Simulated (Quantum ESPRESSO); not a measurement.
Computed results, one entry a study.

```json
{"subject": "Monolayer T-TiS2, strain +2 %: surface electronic structure", "lattice_ang": [[3.4802, 0.0, 0.0], [-1.7401, 3.014, 0.0], [0.0, 0.0, 17.8475]], "atoms": [["S", 0.3333, 0.6667, 0.5763], ["Ti", 0.0, 0.0, 0.5], ["S", 0.6667, 0.3333, 0.4237]], "method": "DFT, PBEsol, plane waves, ultrasoft GBRV pseudopotentials, scalar-relativistic", "program": "Quantum ESPRESSO 7.5", "settings_of_one_run": "cutoff 544.2 eV, 12×12×1 k-mesh, fd occupations, smearing width 0.02 eV, gbrv-pbesol-1.5, 20 bands, spectral half width 0.1 eV, supercell matrix ([1, 0, 0], [0, 1, 0], [0, 0, 1]), weights of the smooth orbitals' plane-wave coefficients, renormalised", "notes": "The affinity uses the Kohn–Sham gap, which is too small, so the true affinity is lower and the true ionisation potential usually higher.", "results": {"ionisation_potential": "5.99 eV", "electron_affinity_kohn_sham": "5.70 eV"}}
```

Wall times in the study that this comes from, which may hold more runs than are used here (TiS2, 3 atoms, cutoff 544.2 eV), on shared hosts:

| program | run | level | k-mesh | hardware | wall time |
| --- | --- | --- | --- | --- | --- |
| Quantum ESPRESSO's pw.x | relaxation of atoms | PBEsol+D3(BJ) | 6×6×1 | 4 MPI ranks of Intel Xeon at 2.70GHz | 64 s |
| Quantum ESPRESSO's pw.x | SCF | PBEsol | 12×12×1 | 4 MPI ranks of Intel Xeon at 2.70GHz | 26 s |
| Quantum ESPRESSO's pp.x and average.x | post-processing | PBEsol | 12×12×1 | 1 thread of Intel Xeon at 2.70GHz | 3.7 s |
| Quantum ESPRESSO's pw.x | bands at fixed density | PBEsol | – | 4 MPI ranks of Intel Xeon at 2.70GHz | 23 s |

Each time is that of one step. Some steps read the files of earlier runs, which need not all be listed here.

[Logs are printed without paths, hosts, clocks, repeated set-up lines and the standing remarks that a program may print on its own settings, such as how far it seeks lower states.]

[Hosts, paths, dates, database ids (printed as entryN), source tags and the programs' standing remarks are cut or masked in the printed files.]

[Maps of the electrostatic potential energy from the unnamed code leave out the sawtooth potential of an applied field or a dipole correction, so their vacuum need not be flat; work functions include it.]
